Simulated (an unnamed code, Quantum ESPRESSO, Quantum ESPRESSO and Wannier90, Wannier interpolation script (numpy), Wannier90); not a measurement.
# NaIn: spin Hall conductivity from Wannier functions

Wanted: a Wannier model of NaIn with spin–orbit coupling and its spin Hall conductivity.

Main program and level: Quantum ESPRESSO and Wannier90; PBE, plane waves, spinors with spin–orbit coupling; Wannier interpolation.

Report form: the programs' logs are mostly left out.

The database entry behind the starting cell is an old determination (1933), so it need not match the best structure at ambient conditions.

### Step 1. The structure

The structure is cubic, space group Fd-3m (No. 227). Conventional cell: a = 7.312 Å, b = 7.312 Å, c = 7.312 Å, α = 90.00°, β = 90.00°, γ = 90.00°. Nearest to Na lie 4 Na at 3.17 Å and 4 In at 3.17 Å. Nearest to In lie 4 In at 3.17 Å and 4 Na at 3.17 Å. Farther neighbours are not listed.

The cell is taken from the Crystallography Open Database. 

### Step 2. SCF on spinors

Without spin–orbit coupling the spin Hall conductivity of a non-magnetic crystal vanishes, so the run uses two-component states. It also sets the energy scale for the windows of the Wannier step.

File scf.in:

```
&control
  calculation = 'scf', prefix = 'w', outdir = './tmp', pseudo_dir = './pseudo'
/
&system
  ibrav = 0, nat = 4, ntyp = 2
  ecutwfc = 66
  occupations = 'smearing', smearing = 'fd', degauss = 0.003675
  nbnd = 71
  noncolin = .true., lspinorb = .true.
/
&electrons
  conv_thr = 1e-09, mixing_beta = 0.4, mixing_mode = 'plain', electron_maxstep = 100
/
CELL_PARAMETERS angstrom
 0.00000000 3.65600000 3.65600000
 3.65600000 0.00000000 3.65600000
 3.65600000 3.65600000 0.00000000
ATOMIC_SPECIES
 Na 1.0 Na.upf
 In 1.0 In.upf
ATOMIC_POSITIONS crystal
 Na 0.00000000 0.00000000 0.00000000
 Na 0.25000000 0.25000000 0.25000000
 In 0.50000000 0.50000000 0.50000000
 In 0.75000000 0.75000000 0.75000000
K_POINTS automatic
 4 4 4 0 0 0
```

Launch:

```
OMP_NUM_THREADS=1 mpirun -n 4 pw.x -nk 4 -in scf.in > scf.out
```

It took 77 s on 4 MPI ranks of Arm Neoverse N1, shared host; 5.1 min of CPU time.

Read from the output:

| Item | Value |
| --- | --- |
| Fermi energy | 7.584 eV |

The run, held to time reversal, converged; its Fermi energy lies at 7.58 eV on this program's zero.

### Step 3. States along a path

A path that lies mostly off the mesh serves as the test of the interpolation.

File bands.in:

```
&control
  calculation = 'bands', prefix = 'w', outdir = './tmp', pseudo_dir = './pseudo', verbosity = 'low'
/
&system
  ibrav = 0, nat = 4, ntyp = 2
  ecutwfc = 66
  occupations = 'smearing', smearing = 'fd', degauss = 0.003675
  nbnd = 71
  noncolin = .true., lspinorb = .true.
/
&electrons
  conv_thr = 1e-09, mixing_beta = 0.4, mixing_mode = 'plain', electron_maxstep = 100, diago_full_acc = .true.
/
CELL_PARAMETERS angstrom
 0.00000000 3.65600000 3.65600000
 3.65600000 0.00000000 3.65600000
 3.65600000 3.65600000 0.00000000
ATOMIC_SPECIES
 Na 1.0 Na.upf
 In 1.0 In.upf
ATOMIC_POSITIONS crystal
 Na 0.00000000 0.00000000 0.00000000
 Na 0.25000000 0.25000000 0.25000000
 In 0.50000000 0.50000000 0.50000000
 In 0.75000000 0.75000000 0.75000000
K_POINTS crystal_b
6
 0.00000000 0.00000000 0.00000000 10
 0.50000000 0.00000000 0.50000000 10
 0.62500000 0.25000000 0.62500000 10
 0.37500000 0.37500000 0.75000000 10
 0.00000000 0.00000000 0.00000000 10
 0.50000000 0.50000000 0.50000000 10
```

Launch:

```
OMP_NUM_THREADS=1 mpirun -n 4 pw.x -nk 4 -in bands.in > bands.out
```

It took 8.7 min on 4 MPI ranks; 35 min of CPU time.

### Step 4. States on the Wannier mesh

This interface needs every point of a uniform mesh, without symmetry, and many empty states for the outer window.

File nscf.in:

```
&control
  calculation = 'nscf', prefix = 'w', outdir = './tmp', pseudo_dir = './pseudo', verbosity = 'low'
/
&system
  ibrav = 0, nat = 4, ntyp = 2
  ecutwfc = 66
  occupations = 'smearing', smearing = 'fd', degauss = 0.003675
  nbnd = 102
  noncolin = .true., lspinorb = .true.
  nosym = .true., noinv = .true.
/
&electrons
  conv_thr = 1e-09, mixing_beta = 0.4, mixing_mode = 'plain', electron_maxstep = 100, diago_full_acc = .true.
/
CELL_PARAMETERS angstrom
 0.00000000 3.65600000 3.65600000
 3.65600000 0.00000000 3.65600000
 3.65600000 3.65600000 0.00000000
ATOMIC_SPECIES
 Na 1.0 Na.upf
 In 1.0 In.upf
ATOMIC_POSITIONS crystal
 Na 0.00000000 0.00000000 0.00000000
 Na 0.25000000 0.25000000 0.25000000
 In 0.50000000 0.50000000 0.50000000
 In 0.75000000 0.75000000 0.75000000
K_POINTS crystal
27
 0.0000000000 0.0000000000 0.0000000000 0.03703704
 0.0000000000 0.0000000000 0.3333333333 0.03703704
 0.0000000000 0.0000000000 0.6666666667 0.03703704
 ... (the rest of the uniform mesh)
```

Launch:

```
OMP_NUM_THREADS=1 mpirun -n 4 pw.x -nk 4 -in nscf.in > nscf.out
```

Wall time 11 min (4 MPI ranks); 44 min of CPU time.

### Step 5. The interface to Wannier90

Overlaps between neighbouring points give spreads and the position operator; the spin matrices serve the spin current.

File pw2wan.in:

```
&inputpp
  outdir = './tmp', prefix = 'w', seedname = 'w'
  write_mmn = .true., write_amn = .true., write_spn = .true., spn_formatted = .true.
/
```

Launch:

```
OMP_NUM_THREADS=1 mpirun -n 4 pw2wannier90.x -in pw2wan.in > pw2wannier90.out
```

It took 49 s on 4 MPI ranks.

### Step 6. Wannier90

The subspace is chosen for smoothness across the zone with the frozen states kept; with no localisation steps the functions are the projections of the trial orbitals on that subspace.

File w.win:

```
num_wann = 32
num_bands = 66
exclude_bands = 1-36
dis_win_max = 27.49
dis_froz_max = 9.58
dis_num_iter = 40
dis_conv_tol = 1e-7
dis_mix_ratio = 0.8
num_iter = 0
conv_tol = 1e-6
conv_window = 4
num_print_cycles = 50
guiding_centres = true
spinors = true
spn_formatted = true
write_u_matrices = true
begin projections
f=0.000000,0.000000,0.000000:s;p
f=0.250000,0.250000,0.250000:s;p
f=0.500000,0.500000,0.500000:s;p
f=0.750000,0.750000,0.750000:s;p
end projections
begin unit_cell_cart
ang
 0.00000000 3.65600000 3.65600000
 3.65600000 0.00000000 3.65600000
 3.65600000 3.65600000 0.00000000
end unit_cell_cart
begin atoms_frac
Na 0.00000000 0.00000000 0.00000000
Na 0.25000000 0.25000000 0.25000000
In 0.50000000 0.50000000 0.50000000
In 0.75000000 0.75000000 0.75000000
end atoms_frac
mp_grid = 3 3 3
begin kpoints
 0.0000000000 0.0000000000 0.0000000000
 0.0000000000 0.0000000000 0.3333333333
 0.0000000000 0.0000000000 0.6666666667
 ... (the rest of the uniform mesh)
end kpoints
```

Launch:

```
OMP_NUM_THREADS=1 mpirun -n 4 wannier90.x w > wannier90.out
```

Wannier90's subspace iteration was stopped at its cap, which is common practice; the check of the interpolation is the first test of the model.

This step gave:

- gauge-invariant spread: 48.23 Å²
- diagonal spread: 0.04727 Å²
- off-diagonal spread: 36.07 Å²
- total spread: 84.35 Å²

### Step 7. Check of the interpolation

Before any sum the model is held against the path.

File w.win:

```
(the same file with)
geninterp = true
```

Launch:

```
OMP_NUM_THREADS=1 postw90.x w > geninterp.out
```

Wannier model against the run's bands. The electronic bands at the labelled points (eV, zero at the Fermi level; # counts the bands kept):

| point | #5 | #6 | #7 | #8 | #9 | #10 | #11 | #12 |
| --- | --- | --- | --- | --- | --- | --- | --- | --- |
| Γ | 0.45 | 0.45 | 0.87 | 0.87 | 0.87 | 0.87 | 1.37 | 1.37 |
| halfway | -1.16 | -1.16 | -1.10 | -1.10 | 0.07 | 0.07 | 1.58 | 1.58 |
| X | -1.35 | -1.35 | -1.35 | -1.35 | 0.26 | 0.26 | 0.26 | 0.26 |
| halfway | -1.89 | -1.89 | -1.33 | -1.33 | 0.22 | 0.22 | 1.08 | 1.08 |
| U | -2.59 | -2.59 | -1.23 | -1.23 | 0.29 | 0.29 | 2.74 | 2.74 |
| halfway | -2.58 | -2.58 | -1.77 | -1.77 | 2.02 | 2.02 | 2.47 | 2.47 |
| K | -2.59 | -2.59 | -1.23 | -1.23 | 0.29 | 0.29 | 2.74 | 2.74 |
| halfway | -2.02 | -2.02 | -0.03 | -0.03 | 1.05 | 1.05 | 2.35 | 2.35 |
| Γ | 0.45 | 0.45 | 0.87 | 0.87 | 0.87 | 0.87 | 1.37 | 1.37 |
| halfway | -0.22 | -0.22 | -0.09 | -0.09 | 0.02 | 0.02 | 2.47 | 2.47 |
| L | -0.51 | -0.51 | -0.19 | -0.19 | -0.02 | -0.02 | 2.65 | 2.65 |

The same for DFT:

| point | #5 | #6 | #7 | #8 | #9 | #10 | #11 | #12 |
| --- | --- | --- | --- | --- | --- | --- | --- | --- |
| Γ | 0.45 | 0.45 | 0.87 | 0.87 | 0.87 | 0.87 | 1.37 | 1.37 |
| X | -1.64 | -1.64 | -1.64 | -1.64 | 0.00 | 0.00 | 0.00 | 0.00 |
| U | -2.72 | -2.72 | -1.33 | -1.33 | 0.28 | 0.28 | 2.31 | 2.31 |
| K | -2.72 | -2.72 | -1.33 | -1.33 | 0.28 | 0.28 | 2.31 | 2.31 |
| Γ | 0.45 | 0.45 | 0.87 | 0.87 | 0.87 | 0.87 | 1.37 | 1.37 |
| L | -0.53 | -0.53 | -0.28 | -0.28 | -0.27 | -0.27 | 2.05 | 2.05 |

This step gave:

```
miss along the path near the Fermi energy, r.m.s.  : 0.1366 eV
miss along the path near the Fermi energy, largest : 0.3466 eV
```

### Step 8. Interpolation on dense meshes

Now the model is summed over the zone. Several meshes show the convergence; the finer ones use the symmetry of the state to skip equivalent points.

A script takes Wannier90's subspace and gauge as they are, with no iterations of its own, and reads the exact spin matrices. Pairs of states closer than 0.02 eV are damped in the spin and orbital sums (the key broadening serves the optics alone). Meshes are rounded to multiples of the Wannier mesh, and the results are averaged over the point group, which imposes its zeros and equalities. 

File berry.in:

```
seed = w
model = wannier90
reduce_mesh = true
fermi_energy = 7.58389
temperature = 300
threads = 4
electrons = 8
meshes = 24 24 24  51 51 51  75 75 75
outer_window = -0.61 27.49
frozen_window = -0.61 9.58
broadening = 0.1
```

Launch:

```
python berry.py berry.in
```

Wall time 41 s (4 threads); peak memory 0.2 GiB; 2.6 min of CPU time.

The model misses the run's bands near the Fermi energy by more than 50 meV r.m.s. or 400 meV, so its sums are not taken as properties.

This step gave:

- least singular value of the projections: 0.2770
- miss along the path near the Fermi energy, r.m.s.: 0.1366 eV
- miss along the path near the Fermi energy, largest: 0.3466 eV

### Step 9. Spin Hall conductivity by postw90

postw90 gives one component by its own formula, as a check of size and sign.

File w.win:

```
(the same file with)
berry = true
berry_task = shc
shc_method = qiao
berry_kmesh = 21 21 21
shc_alpha = 1
shc_beta = 2
shc_gamma = 3
kubo_adpt_smr = false
kubo_smr_fixed_en_width = 0.1
fermi_energy_min = 6.5839
fermi_energy_max = 8.5839
fermi_energy_step = 0.1
```

Launch:

```
OMP_NUM_THREADS=1 mpirun -n 4 postw90.x w > shc.out
```

T = 0 K, mesh [21, 21, 21]. The spin Hall conductivity, z:xy by shift of the Fermi energy, zero at the Fermi energy typed for the model:

| shift of the Fermi energy (eV) | spin Hall conductivity, z:xy ((hbar/e) S/cm) |
| --- | --- |
| -1.000 | 56.1 |
| -0.900 | 97.7 |
| -0.800 | 196 |
| -0.700 | 238 |
| -0.600 | 320 |
| -0.500 | 367 |
| -0.400 | 414 |
| -0.300 | 367 |
| -0.200 | 481 |
| -0.100 | 78.5 |
| 0.000 | 556 |
| 0.100 | 454 |
| 0.200 | 443 |
| 0.300 | 420 |
| 0.400 | 356 |
| 0.500 | 303 |
| 0.600 | 332 |
| 0.700 | 358 |
| 0.800 | 165 |
| 0.900 | 144 |
| 1.000 | 148 |

The scan is centred on the Fermi energy typed for the model. At zero temperature and on this coarse mesh it is a rough check.

### Step 10. What came out

```
Hall conductivities : none obtained
```

No Hall value is taken from this chain: the model missed its limits, as told above.

[Logs and program files are shortened in this print: banners, set-up blocks, solver, clock and traceback lines can be left out without a mark of their own.]

[Logs are printed without paths, hosts, clocks, repeated set-up lines and the standing remarks that a program may print on its own settings, such as how far it seeks lower states.]

[Hosts, paths, dates, database ids (printed as entryN), source tags and the programs' standing remarks are cut or masked in the printed files.]

[Where a cell is said to come from a database of computed structures, the database is the Materials Project.]

[Lattice constants of own cells that a recipe calls measured were typed without a cited source.]

[This study's Quantum ESPRESSO runs used version 7.5.]
